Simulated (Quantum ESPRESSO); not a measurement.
# KMgF3: electronic free energy of the static lattice less the lowest against volume, fitted and tested on a withheld row

System: KMgF3, 1 K, 1 Mg and 3 F in the cell, space group Pm-3m. From the study “KMgF3 (Pm-3m): how pressure shifts the optical phonon”.

Method: DFT PBEsol, scalar-relativistic, plane waves, GBRV ultrasoft pseudopotentials (Quantum ESPRESSO 7.5). Settings shared by all rows: cutoff 55 Ry, 8×8×8 k-mesh, fixed occupations, SCF threshold 1.00e-12 Ry. Runs of the series that gave no result are left out: vol0.94-ph (timeout).

Each row is one run; the cell is scaled evenly and the fractional positions agree within 0.0002.

Results; the value marked ? is withheld (times on 4 MPI ranks of Arm Neoverse V1, shared host):

```csv
volume (Å³/atom),electronic free energy of the static lattice less the lowest (meV/atom),time
11.937,12.09,20 s
12.318,2.97,20 s
12.699,0.00,20 s
13.08,?,20 s
13.461,8.85,22 s
```

What electronic free energy of the static lattice less the lowest should the row at volume = 13.08 Å³/atom hold? Fit a suitable law to the other rows.

**Law.** Energy against volume follows the Birch–Murnaghan form, which is a polynomial in the Eulerian strain: second order (which fixes B′ at 4), a parabola in t = (V/12.699)^(−2/3) − 1. In symbols, E = c0 + c1 t + c2 t², with electronic free energy of the static lattice less the lowest in meV/atom.

**Fit.** Least squares on 4 rows gives c0 = -0.022441, c1 = 14.1866 and c2 = 6486.02.

```csv
volume (Å³/atom),t,computed,fit,computed − fit
11.937,0.042116,12.09,12.080,0.010
12.318,0.020515,2.97,2.998,-0.028
12.699,0,0.00,-0.022,0.022
13.461,-0.038104,8.85,8.854,-0.004
```

The slope vanishes at t = -0.001094, so the minimum lies at V = 12.699 × (1 + t)^(−3/2) = 12.72 Å³/atom. There B = V d²E/dV² = (4/9)(1 + t)² (d²E/dt²) / V = 72.5 GPa.

**Prediction.** At volume = 13.08 Å³/atom, t = -0.019514, so the law predicts 2.171 meV/atom. The computed value is 2.22 meV/atom, 0.049 above the prediction. The row lies between fitted rows, so this is an interpolation.

[Host names and launcher messages were left out of these logs when they were recorded.]

[Logs are printed without paths, hosts, clocks, repeated set-up lines and the standing remarks that a program may print on its own settings, such as how far it seeks lower states.]

[Hosts, paths, dates, database ids (printed as entryN), source tags and the programs' standing remarks are cut or masked in the printed files.]
